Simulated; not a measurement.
**The vacancy V_F in KPF6 (R-3) at charge −1**

Aim: the structure, spin and electronic states of V_F in KPF6 (R-3) with charge −1. The model is a cell of 64 host atoms with 1 F taken out.

Calculated with an electronic-structure code; plane-wave PAW DFT, PBEsol; relaxation and single points of a defect supercell at fixed charge in a uniform background.

## (1) Set-up

The cell holds 63 atoms: 8 K, 8 P and 47 F. Its edges and angles: a = 9.665 Å, b = 9.665 Å, c = 9.665 Å, α = 98.2°, β = 98.2°, γ = 98.2°. It derives from KPF6 (space group R-3). Nearest the centre at fractional (0.624, 0.463, 0.613): P57 at 1.63 Å, F32 at 2.29 Å, F51 at 2.29 Å, F14 at 2.31 Å, F37 at 2.31 Å, K41 at 2.91 Å, K56 at 2.91 Å, F44 at 2.94 Å. The cell carries charge −1.

Screening for the image-charge correction: ε∞ = (1.88, 1.88, 1.92), ε0 = (7.64, 7.64, 5.17), from a response run on this crystal (DFPT, PBEsol) at that run's own cell.

The cell's shortest repeat is 9.7 Å.

## (2) Geometry, PBEsol

Each atom starts 0.05 Å or so off its site in a random direction. Forces are taken at one point at (¼, ¼, ¼). The cell holds 1 electron more than the neutral one, with a uniform background that keeps it neutral on the whole.

qm1.relax/input.yaml

```yaml
crystal:
  lattice:
    - [7.30588561, 4.21805502, 4.71739138]
    - [-7.30588561, 4.21805502, 4.71739138]
    - [0.0, -8.43611004, 4.71739138]
  atoms:
    - { symbol: K, position: [0.25, 0.25, 0.25] }
    - { symbol: P, position: [0.0, 0.0, 0.0] }
    - { symbol: F, position: [0.12449753, 0.46251539, 0.1134199] }
    - { symbol: F, position: [0.1134199, 0.12449753, 0.46251539] }
    - { symbol: F, position: [0.03748461, 0.3865801, 0.37550247] }
    - { symbol: F, position: [0.3865801, 0.37550247, 0.03748461] }
    - { symbol: F, position: [0.37550247, 0.03748461, 0.3865801] }
    - { symbol: F, position: [0.46251539, 0.1134199, 0.12449753] }
    - { symbol: K, position: [0.25, 0.25, 0.75] }
    - { symbol: P, position: [0.0, 0.0, 0.5] }
    - { symbol: F, position: [0.12449753, 0.46251539, 0.6134199] }
    - { symbol: F, position: [0.1134199, 0.12449753, 0.96251539] }
    - { symbol: F, position: [0.03748461, 0.3865801, 0.87550247] }
    - { symbol: F, position: [0.3865801, 0.37550247, 0.53748461] }
    - { symbol: F, position: [0.37550247, 0.03748461, 0.8865801] }
    - { symbol: F, position: [0.46251539, 0.1134199, 0.62449753] }
    - { symbol: K, position: [0.25, 0.75, 0.25] }
    - { symbol: P, position: [0.0, 0.5, 0.0] }
    - { symbol: F, position: [0.12449753, 0.96251539, 0.1134199] }
    - { symbol: F, position: [0.1134199, 0.62449753, 0.46251539] }
    - { symbol: F, position: [0.03748461, 0.8865801, 0.37550247] }
    - { symbol: F, position: [0.3865801, 0.87550247, 0.03748461] }
    - { symbol: F, position: [0.37550247, 0.53748461, 0.3865801] }
    - { symbol: F, position: [0.46251539, 0.6134199, 0.12449753] }
    - { symbol: K, position: [0.25, 0.75, 0.75] }
    - { symbol: P, position: [0.0, 0.5, 0.5] }
    - { symbol: F, position: [0.12449753, 0.96251539, 0.6134199] }
    - { symbol: F, position: [0.1134199, 0.62449753, 0.96251539] }
    - { symbol: F, position: [0.03748461, 0.8865801, 0.87550247] }
    - { symbol: F, position: [0.3865801, 0.87550247, 0.53748461] }
    - { symbol: F, position: [0.37550247, 0.53748461, 0.8865801] }
    - { symbol: F, position: [0.46251539, 0.6134199, 0.62449753] }
    - { symbol: K, position: [0.75, 0.25, 0.25] }
    - { symbol: P, position: [0.5, 0.0, 0.0] }
    - { symbol: F, position: [0.62449753, 0.46251539, 0.1134199] }
    - { symbol: F, position: [0.6134199, 0.12449753, 0.46251539] }
    - { symbol: F, position: [0.53748461, 0.3865801, 0.37550247] }
    - { symbol: F, position: [0.8865801, 0.37550247, 0.03748461] }
    - { symbol: F, position: [0.87550247, 0.03748461, 0.3865801] }
    - { symbol: F, position: [0.96251539, 0.1134199, 0.12449753] }
    - { symbol: K, position: [0.75, 0.25, 0.75] }
    - { symbol: P, position: [0.5, 0.0, 0.5] }
    - { symbol: F, position: [0.6134199, 0.12449753, 0.96251539] }
    - { symbol: F, position: [0.53748461, 0.3865801, 0.87550247] }
    - { symbol: F, position: [0.8865801, 0.37550247, 0.53748461] }
    - { symbol: F, position: [0.87550247, 0.03748461, 0.8865801] }
    - { symbol: F, position: [0.96251539, 0.1134199, 0.62449753] }
    - { symbol: K, position: [0.75, 0.75, 0.25] }
    - { symbol: P, position: [0.5, 0.5, 0.0] }
    - { symbol: F, position: [0.62449753, 0.96251539, 0.1134199] }
    - { symbol: F, position: [0.6134199, 0.62449753, 0.46251539] }
    - { symbol: F, position: [0.53748461, 0.8865801, 0.37550247] }
    - { symbol: F, position: [0.8865801, 0.87550247, 0.03748461] }
    - { symbol: F, position: [0.87550247, 0.53748461, 0.3865801] }
    - { symbol: F, position: [0.96251539, 0.6134199, 0.12449753] }
    - { symbol: K, position: [0.75, 0.75, 0.75] }
    - { symbol: P, position: [0.5, 0.5, 0.5] }
    - { symbol: F, position: [0.62449753, 0.96251539, 0.6134199] }
    - { symbol: F, position: [0.6134199, 0.62449753, 0.96251539] }
    - { symbol: F, position: [0.53748461, 0.8865801, 0.87550247] }
    - { symbol: F, position: [0.8865801, 0.87550247, 0.53748461] }
    - { symbol: F, position: [0.87550247, 0.53748461, 0.8865801] }
    - { symbol: F, position: [0.96251539, 0.6134199, 0.62449753] }
  host:
    repeats: [2, 2, 2]
    atoms:
      - { symbol: K, position: [0.5, 0.5, 0.5] }
      - { symbol: P, position: [0.0, 0.0, 0.0] }
      # ... 6 more atoms of the perfect host
total_charge: -1
basis:
  ecutwfc: 420
  xc_grid: 2
hamiltonian:
  xc: pbesol
kpoints:
  mp_grid: { grid: [1, 1, 1], shift: [0.25, 0.25, 0.25] }
scf:
  occupations: { method: fixed }
  max_iter: 60
output:
  forces: true
  charged_corrections:
    epsilon: [1.88, 1.88, 1.92]
    static_epsilon: [7.64, 7.64, 5.17]
    defect_position: [0.624498, 0.462515, 0.61342]
relax:
  f_tol: 0.02
  max_steps: 80
  random_displacement: { amplitude: 0.05, seed: 1708 }
checkpoint:
  write: "../qm1.relax.run"
  compress: false
  write_wavefunctions: true
  write_every: 100000
```

Run with:

```console
$ dft run input.yaml --threads 4 --pin off --max-ram 7536MiB --backend cpu --events-out ev --progress --plain --runs-dir out
```

Numbers of over 12 decimals in the logs are rounded to 6 here.

The program printed:

```text
[... repeated set-up lines and file paths are left out, and long positions are rounded to six places ...]
Engine: dft, aarch64-unknown-linux-gnu
Pseudopotentials: kind: paw
Pseudopotential: K, paw, valence charge 9, recommended cutoff 420 eV (normal), K.paw
Pseudopotential: P, paw, valence charge 5, recommended cutoff 420 eV (normal), P.paw
Pseudopotential: F, paw, valence charge 7, recommended cutoff 420 eV (normal), F.paw
Functional definition: PBEsol
  exchange = pbesol_x
  correlation = pbesol_c
Crystal: 63 atoms, lattice volume = 872.245 Å³
Basis set: ecut = 420 eV, 17013 PW (Γ), exchange–correlation on 144×144×144 points (8 copies of the dense FFT grid, shifted against one another)
Bands: 284, of which v1, the nominal top of the filled ones, is band 221 counted from 1 (220 counted from 0)
Symmetry: 1 space group operations
k-points: 1
Non-local potential: K, projectors of the file, l = 0: 3, l = 1: 2, l = 2: 2
Non-local potential: P, projectors of the file, l = 0: 2, l = 1: 2, l = 2: 2
Non-local potential: F, projectors of the file, l = 0: 2, l = 1: 2, l = 2: 1
PAW form: soft (Blöchl's): semilocal exchange-correlation on the pseudo side does not see the compensation charge
PAW frozen core: K, regenerated for the run's functional, and the local potential with it (the file was generated under x = pbe(κ = 0.804, μ = 0.219515), c = pbe(β = 0.066725))
PAW frozen core: P, regenerated for the run's functional, and the local potential with it (the file was generated under x = pbe(κ = 0.804, μ = 0.219515), c = pbe(β = 0.066725))
PAW frozen core: F, regenerated for the run's functional, and the local potential with it (the file was generated under x = pbe(κ = 0.804, μ = 0.219515), c = pbe(β = 0.066725))
PAW one-centre angular grid: K, 110 points (default); XC on 64 Gauss nodes
PAW one-centre angular grid: P, 110 points (default); XC on 64 Gauss nodes
PAW one-centre angular grid: F, 110 points (default); XC on 64 Gauss nodes
Initial density: superposition of atomic densities (neutral atoms scaled as one to the charged cell's electrons: chi_scale 0, normalization atom), corrected by the library's trained network
Initial wavefunctions: pseudopotential atomic-orbital guess
Functional: x = pbesol(κ = 0.804, μ = 0.123457), c = pbesol(β = 0.046)
SCF iter   1: F=—  HF=-55709.846732 eV  |F-HF|=—  |Δ(HF+E_count)|=         —  Δρ=2.55e-2  dr2=8.30e0  ethr=1.77e-3  ⟨swp⟩=6.0  Hψ=1050  notcnv=0  defer=61
preconditioner: auto → Resta (q_TF=auto, 2.436 Å⁻¹)  ε∞=2.8  [insulator: Δε(μ)=4.413 eV  Ē_g=19.838 eV  n_scr=212 (ndim 8)  ℏωp=26.4 eV  f_vac=0.190  ε∞_Penn≈2.8]
SCF iter   2: F=—  HF=-55707.181910 eV  |F-HF|=—  |Δ(HF+E_count)|=    2.66e0  Δρ=7.94e-3  dr2=1.62e0  ethr=1.77e-3  ⟨swp⟩=3.0  Hψ=439  notcnv=0  defer=60
SCF iter   3: F=—  HF=-55706.647718 eV  |F-HF|=—  |Δ(HF+E_count)|=   5.34e-1  Δρ=4.14e-3  dr2=2.44e-1  ethr=3.67e-4  ⟨swp⟩=3.0  Hψ=440  notcnv=0  defer=61
SCF iter   4: F=—  HF=-55706.597044 eV  |F-HF|=—  |Δ(HF+E_count)|=   5.07e-2  Δρ=1.84e-3  dr2=5.55e-2  ethr=5.51e-5  ⟨swp⟩=3.0  Hψ=435  notcnv=0  defer=61
SCF iter   5: F=—  HF=-55706.591732 eV  |F-HF|=—  |Δ(HF+E_count)|=   5.31e-3  Δρ=7.61e-4  dr2=5.22e-3  ethr=1.26e-5  ⟨swp⟩=3.0  Hψ=423  notcnv=0  defer=61
SCF iter   6: F=—  HF=-55706.593525 eV  |F-HF|=—  |Δ(HF+E_count)|=   1.79e-3  Δρ=4.57e-4  dr2=1.23e-3  ethr=1.18e-6  ⟨swp⟩=3.0  Hψ=495  notcnv=0  defer=61
SCF iter   7: F=—  HF=-55706.593477 eV  |F-HF|=—  |Δ(HF+E_count)|=   4.78e-5  Δρ=9.15e-5  dr2=1.34e-4  ethr=2.78e-7  ⟨swp⟩=3.0  Hψ=464  notcnv=0  defer=61
SCF iter   8: F=—  HF=-55706.593526 eV  |F-HF|=—  |Δ(HF+E_count)|=   4.92e-5  Δρ=6.30e-5  dr2=4.26e-5  ethr=3.02e-8  ⟨swp⟩=3.0  Hψ=419  notcnv=0  defer=61
SCF iter   9: F=-55706.593521 eV  HF=-55706.593521 eV  |F-HF|=5.36e-7  |Δ(HF+E_count)|=   4.85e-6  Δρ=1.62e-5  dr2=2.34e-6  ethr=2.26e-9  ⟨swp⟩=4.0  Hψ=998  notcnv=0
SCF 1 converged in 9 iterations: F = -55706.593521 eV  dr2 = 2.34e-6
  greatest PAW one-centre occupation: 0.986 electrons in one spin orbital (limit 2), on the K atom at site 55 (counted from 0), in its partial waves of l = 0
relax step   1: F+E_penalty+E_count = -55706.59352069 eV  Δ(F+E_penalty+E_count) = +0.000e0 eV  max|allowed force component| = 4.649e0 eV/Å  Δτ_max = 0.0000 Å  (9 SCF iters, dr2 threshold 1.00e-5 eV, accepted)
[... the SCF cycles and remarks between the steps are left out from here to the last step ...]
relax step   2: F+E_penalty+E_count = -55708.22199094 eV  Δ(F+E_penalty+E_count) = -1.628e0 eV  max|allowed force component| = 3.693e0 eV/Å  Δτ_max = 0.1993 Å  (7 SCF iters, dr2 threshold 1.00e-4 eV, accepted)
relax step   3: F+E_penalty+E_count = -55709.53852428 eV  Δ(F+E_penalty+E_count) = -1.317e0 eV  max|allowed force component| = 1.698e0 eV/Å  Δτ_max = 0.1907 Å  (7 SCF iters, dr2 threshold 1.00e-4 eV, accepted)
relax step   4: F+E_penalty+E_count = -55709.71808703 eV  Δ(F+E_penalty+E_count) = -1.796e-1 eV  max|allowed force component| = 4.717e-1 eV/Å  Δτ_max = 0.1930 Å  (6 SCF iters, dr2 threshold 1.00e-4 eV, accepted)
relax step   5: F+E_penalty+E_count = -55709.75287873 eV  Δ(F+E_penalty+E_count) = -3.479e-2 eV  max|allowed force component| = 3.096e-1 eV/Å  Δτ_max = 0.0353 Å  (5 SCF iters, dr2 threshold 1.72e-5 eV, accepted)
relax step   6: F+E_penalty+E_count = -55709.77415711 eV  Δ(F+E_penalty+E_count) = -2.128e-2 eV  max|allowed force component| = 9.073e-2 eV/Å  Δτ_max = 0.0622 Å  (7 SCF iters, dr2 threshold 7.39e-6 eV, accepted)
relax step   7: F+E_penalty+E_count = -55709.77867139 eV  Δ(F+E_penalty+E_count) = -4.514e-3 eV  max|allowed force component| = 6.753e-2 eV/Å  Δτ_max = 0.0469 Å  (7 SCF iters, dr2 threshold 7.07e-7 eV, accepted)
relax step   8: F+E_penalty+E_count = -55709.78263076 eV  Δ(F+E_penalty+E_count) = -3.959e-3 eV  max|allowed force component| = 5.317e-2 eV/Å  Δτ_max = 0.0360 Å  (8 SCF iters, accepted)
relax step   9: F+E_penalty+E_count = -55709.78379999 eV  Δ(F+E_penalty+E_count) = -1.169e-3 eV  max|allowed force component| = 3.666e-2 eV/Å  Δτ_max = 0.0281 Å  (7 SCF iters, dr2 threshold 1.57e-6 eV, accepted)
relax step  10: F+E_penalty+E_count = -55709.78447981 eV  Δ(F+E_penalty+E_count) = -6.798e-4 eV  max|allowed force component| = 2.462e-2 eV/Å  Δτ_max = 0.0226 Å  (7 SCF iters, dr2 threshold 6.39e-7 eV, accepted)
relax step  11: F+E_penalty+E_count = -55709.78475358 eV  Δ(F+E_penalty+E_count) = -2.738e-4 eV  max|allowed force component| = 2.258e-2 eV/Å  Δτ_max = 0.0169 Å  (7 SCF iters, accepted)
relax step  12: F+E_penalty+E_count = -55709.78498643 eV  Δ(F+E_penalty+E_count) = -2.329e-4 eV  max|allowed force component| = 2.785e-2 eV/Å  Δτ_max = 0.0115 Å  (7 SCF iters, accepted)
relax step  13: F+E_penalty+E_count = -55709.78511562 eV  Δ(F+E_penalty+E_count) = -1.292e-4 eV  max|allowed force component| = 1.523e-2 eV/Å  Δτ_max = 0.0053 Å  (5 SCF iters, dr2 threshold 6.53e-7 eV, accepted)
iter 1 solved again at ethr=4.12e-11 eV; its pass at ethr=3.10e-3 eV (dr2=1.82e-7 eV) is discarded
SCF iter   1: F=—  HF=-55709.785071 eV  |F-HF|=—  |Δ(HF+E_count)|=         —  Δρ=6.02e-6  dr2=1.82e-7  ethr=4.12e-11  ⟨swp⟩=1.0  Hψ=657  notcnv=0  defer=61
SCF iter   2: F=-55709.785116 eV  HF=-55709.785116 eV  |F-HF|=4.85e-8  |Δ(HF+E_count)|=   4.48e-5  Δρ=3.22e-6  dr2=7.17e-8  ethr=2.26e-11  ⟨swp⟩=3.0  Hψ=976  notcnv=0
SCF 14 converged in 2 iterations: F = -55709.785116 eV  dr2 = 7.17e-8
relax step  14: F+E_penalty+E_count = -55709.78511565 eV  Δ(F+E_penalty+E_count) = -2.767e-8 eV  max|allowed force component| = 1.521e-2 eV/Å  Δτ_max = 0.0000 Å  (2 SCF iters, accepted)
NSCF: frozen V_eff on 1 k-points
the band table was solved once a step of the walk had ended and its energy, with any forces and stress, was formed, with the checks that follow a solve (1311 applications of the Hamiltonian). They found nothing against the state; [...]
SCF converged after 2 iterations
Free energy (F): -55709.785116 eV
Harris-Foulkes:  -55709.785116 eV  (|F-HF|=4.85e-8)
Internal energy: -55709.785116 eV  (E = F + TS)
E sigma→0 (E₀):  -55709.785116 eV
Fermi energy:    4.285946 eV
--- Per-component energies (eV) ---
  E_band       = -3431.646587
  E_kinetic    = 12407.258596
  E_local      = -37641.876229  (includes V_loc(G=0)·N_el)
  E_nonlocal   = 3803.300607
  E_hartree    = 13995.125802
  E_xc         = -5276.509660
  E_vxc        = -6594.458329  (∫ρ·V_xc dr)
  E_paw        = -19632.569835  (= ΣΔE_a)
  E_vpaw       = -3396.219360  (= ΣTr[D̂ρ^β])
  E_aug_tail   = 0.097150  (compensation charges beyond the density's cutoff)
  E_ewald      = -23367.838200
  E_core_change = 3.226654  (= ΣΔE_core)
  E_smearing   = -0.000000  (= −TS)
  E_closure    = -0.000000  (closes the sum)
  E_deformation_potential = -10.754479  (in the stress; not in F)
  Σ components = -55709.785116   (vs F -55709.785116, Δ=0.00e0)
--- Forces (eV/Å), atoms counted from 1 ---
  atom   1  K     -0.00006098    -0.00076795     0.00129860
  atom   2  P     -0.00952469     0.00495674     0.00341591
  [... 11 atoms left out ...]
  atom  14  F     -0.00014088     0.00246341     0.00263414
  [... 17 atoms left out ...]
  atom  32  F      0.00036849     0.00071229    -0.00097324
  [... 4 atoms left out ...]
  atom  37  F     -0.00020112    -0.00109388     0.00079606
  [... 3 atoms left out ...]
  atom  41  K     -0.00030458     0.00024916    -0.00168556
  [... 2 atoms left out ...]
  atom  44  F     -0.00000269     0.00203809    -0.00134272
  atom  45  F     -0.00090779    -0.00240636    -0.00323437
  [... 5 atoms left out ...]
  atom  51  F      0.00131666     0.00079871     0.00025505
  [... 4 atoms left out ...]
  atom  56  K     -0.00035530     0.00120086     0.00209351
  atom  57  P      0.00387713    -0.00557898    -0.00172612
  [... 4 atoms left out ...]
  atom  62  F      0.00096969     0.00089178    -0.00169419
  [... 1 atom left out ...]
  max |Σ_I F_I| component: 6.95e-5 eV/Å
--- Charged-cell corrections in eV (Makov–Payne, q = -1.000 e, ε = [7.640, 7.640, 5.170]) ---
  F (periodic)     = -55709.785116  (uncorrected; the corrections below are reported, never added to it)
  E_corr1          = +0.318792  (monopole, q²α_M/2ε̄L, of the cell on which ε is isotropic)
  F Makov-Payne    = -55709.466324  (F + E_corr1; no measured alignment; for a localised charge, not one spread in a band: unchecked)
  no potential alignment in this run, which stands beside a crystal: run the host's input off dft write-host-input, and read the two finished runs by dft place-levels (neither reads a slab, a wire or a sheet, whose cell leaves a vacuum)
--- Band table (eV) ---
  k-point 0: bands = ["-25.4881", "-25.4080", "-25.1026", "-25.0999", [... 276 left out ...] "13.3683", "13.4289", "13.4386", "13.4695"]
--- Relaxed structure (14 steps of the walk, 14 accepted, 0 SCFs on fresh bases) ---
  F+E_penalty+E_count = -55709.78511565 eV   max|allowed force component| = 1.521e-2 eV/Å
  atoms:
    - { symbol: K, position: [0.261543, 0.261711, 0.260365] }
    - { symbol: P, position: [0.000117, -0.004640, 1.425118761622492e-5] }
    [... 11 atoms left out ...]
    - { symbol: F, position: [0.357687, 0.366072, 0.528648] }
    [... 17 atoms left out ...]
    - { symbol: F, position: [0.462185, 0.629550, 0.640521] }
    [... 4 atoms left out ...]
    - { symbol: F, position: [0.529033, 0.375158, 0.348935] }
    [... 3 atoms left out ...]
    - { symbol: K, position: [0.754036, 0.246017, 0.754446] }
    [... 2 atoms left out ...]
    - { symbol: F, position: [0.544443, 0.395385, 0.862035] }
    - { symbol: F, position: [0.868890, 0.386049, 0.542063] }
    [... 5 atoms left out ...]
    - { symbol: F, position: [0.632334, 0.639064, 0.461974] }
    [... 4 atoms left out ...]
    - { symbol: K, position: [0.732830, 0.744739, 0.733771] }
    - { symbol: P, position: [0.509592, 0.495109, 0.508227] }
    [... 4 atoms left out ...]
    - { symbol: F, position: [0.878670, 0.530881, 0.886791] }
    [... 1 atom left out ...]
```

Wall time 2.5 min (4 threads of Arm Neoverse V1, shared host); peak memory 1.6 GiB; 9.5 min of CPU time.

Step by step:

```csv
step,energy less that of the first step (eV),largest force component (eV/Å)
1,0.0000,4.6491
2,-1.6285,3.6926
3,-2.9450,1.6983
4,-3.1246,0.4717
5,-3.1594,0.3096
6,-3.1806,0.0907
7,-3.1851,0.0675
8,-3.1891,0.0532
9,-3.1903,0.0367
10,-3.1910,0.0246
11,-3.1912,0.0226
12,-3.1915,0.0279
13,-3.1916,0.0152
14,-3.1916,0.0152
```

The atoms that moved most (Å, from the sites as typed, ahead of the random displacement, the mean shift of all atoms taken out):

```csv
atom,dx,dy,dz,length
F14,-0.144,-0.089,-0.220,0.277
F37,0.020,0.139,-0.216,0.258
K33,-0.220,-0.102,-0.012,0.243
K9,-0.006,0.240,-0.010,0.240
F45,-0.208,-0.070,-0.009,0.220
F51,0.030,0.144,0.158,0.216
F32,-0.122,-0.070,0.153,0.208
F11,-0.112,-0.168,-0.035,0.205
```

The largest force component ends at 0.0152 eV/Å, within the tolerance of 0.02 eV/Å. The energy fell by 3.19 eV, counted from the randomly displaced start.

The atoms nearest to the centre after the run:

```csv
atom,distance (Å)
P57,1.495
F51,2.402
F32,2.420
F37,2.567
F14,2.585
F45,2.724
F44,2.762
K56,2.797
```

(Continued in part 2 of 2.)

[Logs are printed without paths, hosts, clocks, repeated set-up lines and the standing remarks that a program may print on its own settings, such as how far it seeks lower states.]

[Hosts, paths, dates, database ids (printed as entryN), source tags and the programs' standing remarks are cut or masked in the printed files.]

[A defect's name tells the site on which it was built; relaxed atoms can leave that site.]

[For some hosts the program warned that the k-mesh of the response run may be too coarse for force constants and the static dielectric constant; such warnings are not shown here.]
